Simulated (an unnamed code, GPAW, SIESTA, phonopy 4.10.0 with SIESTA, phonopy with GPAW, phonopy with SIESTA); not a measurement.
# InAs (F-43m): modes at Γ in several programs, part 2 of 2

Aim: the zone-centre modes of InAs (F-43m) from the forces on displaced atoms, in more than one program.

GPAW 26.7.0; DFT LDA, scalar-relativistic, plane waves, GPAW PAW setups (first level; the others are named where they enter).

So far. Step 5 (From forces to phonons, GPAW LDA (own cell)): The lowest optical mode at Γ lies at 216 cm⁻¹. Step 7 (Displaced cells, SIESTA LDA DZP (own cell)): The largest force component is 0.12 eV/Å.

The database entry behind the starting cell differs from later determinations by our own check (about 0.4 % short), so it need not match the best structure at ambient conditions.

## (8) Force constants by phonopy, SIESTA LDA DZP (own cell)

Level of this step: DFT LDA, numerical atomic orbitals (DZP), PseudoDojo norm-conserving pseudopotentials converted to PSML (phonopy 4.10.0 with SIESTA).

phonons.py

```python
import numpy as np
import phonopy

ph = phonopy.load('phonopy_disp.yaml', produce_fc=False, is_nac=False)
f = np.load('forces.npy')
ph.forces = f - f.mean(axis=1, keepdims=True)
ph.produce_force_constants()
ph.symmetrize_force_constants()
ph.run_qpoints([[0, 0, 0]])
print('THz', np.round(ph.qpoints.frequencies[0], 3))
ph.set_irreps([0, 0, 0], degeneracy_tolerance=0.05)
ph.show_irreps()
```

Run with:

```bash
python phonons.py
```

What it wrote:

```text
THz [0.    0.    0.    6.675 6.675 6.675]

-------------------------------
  Irreducible representations
-------------------------------
q-point: [0. 0. 0.]
Point group: -43m
Point group at q-point: -43m

Original rotation matrices:

     1         2         3         4         5         6
 --------  --------  --------  --------  --------  --------
  1  0  0   0  1  0   0  0  1  -1 -1 -1  -1 -1 -1   1  0  0
  0  1  0   0  0  1  -1 -1 -1   1  0  0   0  0  1  -1 -1 -1
  0  0  1  -1 -1 -1   1  0  0   0  1  0   0  1  0   0  0  1

     7         8         9        10        11        12
 --------  --------  --------  --------  --------  --------
  0  1  0   0  0  1  -1 -1 -1   1  0  0   0  1  0   0  0  1
  1  0  0   0  1  0   1  0  0   0  1  0   0  0  1  -1 -1 -1
 -1 -1 -1   1  0  0   0  0  1  -1 -1 -1   1  0  0   0  1  0

    13        14        15        16        17        18
 --------  --------  --------  --------  --------  --------
  1  0  0   0  1  0   0  0  1  -1 -1 -1   0  1  0   0  0  1
 -1 -1 -1   1  0  0   0  1  0   0  0  1  -1 -1 -1   1  0  0
  0  1  0   0  0  1  -1 -1 -1   1  0  0   0  0  1  -1 -1 -1

    19        20        21        22        23        24
 --------  --------  --------  --------  --------  --------
 -1 -1 -1   1  0  0   0  0  1  -1 -1 -1   1  0  0   0  1  0
  0  1  0   0  0  1   1  0  0   0  1  0   0  0  1  -1 -1 -1
  1  0  0   0  1  0   0  1  0   0  0  1  -1 -1 -1   1  0  0

Transformation matrix:

 0.000  0.500  0.500
-0.500 -0.500 -0.000
 0.500  0.000  0.500

Rotation matrices after transformation matrix:

     E        S4        C2        S4        C2        sgd
 --------  --------  --------  --------  --------  --------
  1  0  0   0  1  0  -1  0  0   0 -1  0   1  0  0   0  1  0
  0  1  0  -1  0  0   0 -1  0   1  0  0   0 -1  0   1  0  0
  0  0  1   0  0 -1   0  0  1   0  0 -1   0  0 -1   0  0  1

    C2        sgd       C3        sgd       C3        S4
 --------  --------  --------  --------  --------  --------
 -1  0  0   0 -1  0   0  0  1   0  0 -1   0  0  1   0  0 -1
  0  1  0  -1  0  0   1  0  0   0  1  0  -1  0  0   0 -1  0
  0  0 -1   0  0  1   0  1  0  -1  0  0   0 -1  0   1  0  0

    C3        sgd       C3        S4        C3        S4
 --------  --------  --------  --------  --------  --------
  0  0 -1   0  0  1   0  0 -1   0  0  1   0  1  0  -1  0  0
  1  0  0   0  1  0  -1  0  0   0 -1  0   0  0  1   0  0 -1
  0 -1  0   1  0  0   0  1  0  -1  0  0   1  0  0   0  1  0

    C3        sgd       C3        sgd       C3        S4
 --------  --------  --------  --------  --------  --------
  0 -1  0   1  0  0   0 -1  0   1  0  0   0  1  0  -1  0  0
  0  0  1   0  0 -1   0  0 -1   0  0  1   0  0 -1   0  0  1
 -1  0  0   0 -1  0   1  0  0   0  1  0  -1  0  0   0 -1  0

Character table:

  1 (   0.000): T2
    ( 3,   0.0) ( 1, 180.0) ( 1, 180.0) ( 1, 180.0) ( 1, 180.0) ( 1,   0.0)
    ( 1, 180.0) ( 1,   0.0) ( 0,   0.0) ( 1,   0.0) ( 0,   0.0) ( 1, 180.0)
    ( 0,   0.0) ( 1,   0.0) ( 0,   0.0) ( 1, 180.0) ( 0,   0.0) ( 1, 180.0)
    ( 0,   0.0) ( 1,   0.0) ( 0,   0.0) ( 1,   0.0) ( 0,   0.0) ( 1, 180.0)

  4 (   6.675): T2
    ( 3,   0.0) ( 1, 180.0) ( 1, 180.0) ( 1, 180.0) ( 1, 180.0) ( 1,   0.0)
    ( 1, 180.0) ( 1,   0.0) ( 0,   0.0) ( 1,   0.0) ( 0,   0.0) ( 1, 180.0)
    ( 0,   0.0) ( 1,   0.0) ( 0,   0.0) ( 1, 180.0) ( 0,   0.0) ( 1, 180.0)
    ( 0,   0.0) ( 1,   0.0) ( 0,   0.0) ( 1,   0.0) ( 0,   0.0) ( 1, 180.0)
```

Worked out from the results:

* highest optical zone-centre mode (no LO-TO term): 222.6 cm⁻¹
* lowest optical zone-centre mode: 222.6 cm⁻¹

No LO-TO term; unit eigenvectors of the mass-weighted matrix. The modes at Γ (shares of kinetic energy by element, %):

| mode | frequency (cm⁻¹) | symmetry | In % | As % |
| --- | --- | --- | --- | --- |
| 1 | 0.0 | T2 | 61 | 39 |
| 2 | 0.0 | T2 | 61 | 39 |
| 3 | 0.0 | T2 | 61 | 39 |
| 4 | 222.6 | T2 | 39 | 61 |
| 5 | 222.6 | T2 | 39 | 61 |
| 6 | 222.6 | T2 | 39 | 61 |

The highest optical mode goes from 216 cm⁻¹ in the first level to 223 cm⁻¹, in a cell 1.0 % larger.

## (9) Side by side: GPAW LDA 600 (own cell) and SIESTA LDA DZP (own cell)

Both runs label their modes, so like is set beside like.

Worked out from the results:

| Item | Value |
| --- | --- |
| root-mean-square difference | 6.5 cm⁻¹ |
| largest difference | 6.5 cm⁻¹ |

Optical modes, paired by symmetry label. Frequencies side by side, by row:

| q (reciprocal lattice) | mode | GPAW LDA 600 (own cell) (cm⁻¹) | SIESTA LDA DZP (own cell) (cm⁻¹) |
| --- | --- | --- | --- |
| 0 0 0 | 4 | 216.1 | 222.6 |
| 0 0 0 | 5 | 216.1 | 222.6 |
| 0 0 0 | 6 | 216.1 | 222.6 |

The largest difference on the solved modes is 6.5 cm⁻¹, 3.0 % of the first level's highest frequency, on a mode that goes from 216 to 223 cm⁻¹.

## (10) All levels side by side

Results are set side by side.

Optical modes at the zone centre, no LO-TO term. Levels:

```
                    level  volume (Å³/atom)  highest (cm⁻¹)  median (cm⁻¹)  lowest optical (cm⁻¹)  imaginary modes
  GPAW LDA 600 (own cell)             27.26           216.1          216.1                  216.1                0
SIESTA LDA DZP (own cell)             27.52           222.6          222.6                  222.6                0
```

The highest mode spans 216.1 to 222.6 cm⁻¹ over the rows.

## (11) Summary of results

| Quantity | Value |
| --- | --- |
| space group after relaxation | F-43m |
| highest and lowest optical mode, GPAW LDA 600 (own cell) | 216 and 216 cm⁻¹ |
| highest and lowest optical mode, SIESTA LDA DZP (own cell) | 223 and 223 cm⁻¹ |
| highest optical zone-centre mode (no LO-TO term) (first level) | 216.1 cm⁻¹ |

With GPAW LDA the optical modes of InAs at the zone centre lie at 216 cm⁻¹, so it is stable at Γ. Each in its own relaxed cell, SIESTA LDA DZP misses GPAW LDA 600 by 3.0 % of its highest frequency (root mean square). No row of the table has an imaginary mode at the zone centre; other wavevectors were not solved. These are harmonic frequencies at zero temperature: anharmonic shifts and linewidths and thermal expansion are left out. The functional closes or nearly closes the gap here, so the crystal was run with smearing as for a metal, whatever it is in nature. The electrons are smeared by 0.1 eV in the forces, which acts like an electron temperature; in a metal or semimetal, modes can move by several per cent with it and with the k mesh.

Measured cost of this study's runs, whether or not they are used above (LDA, InAs, 2 atoms), on shared hosts:

| program | run | k-mesh | cutoff | basis | supercell | hardware | wall time |
| --- | --- | --- | --- | --- | --- | --- | --- |
| unnamed code | SCF | 6×6×6 | 420 eV | – | – | 4 threads of Intel Xeon 6975P-C (Granite Rapids) | 1.2 s |

[Host names and launcher messages were left out of these logs when they were recorded.]

[Logs are printed without paths, hosts, clocks, repeated set-up lines and the standing remarks that a program may print on its own settings, such as how far it seeks lower states.]

[Hosts, paths, dates, database ids (printed as entryN), source tags and the programs' standing remarks are cut or masked in the printed files.]
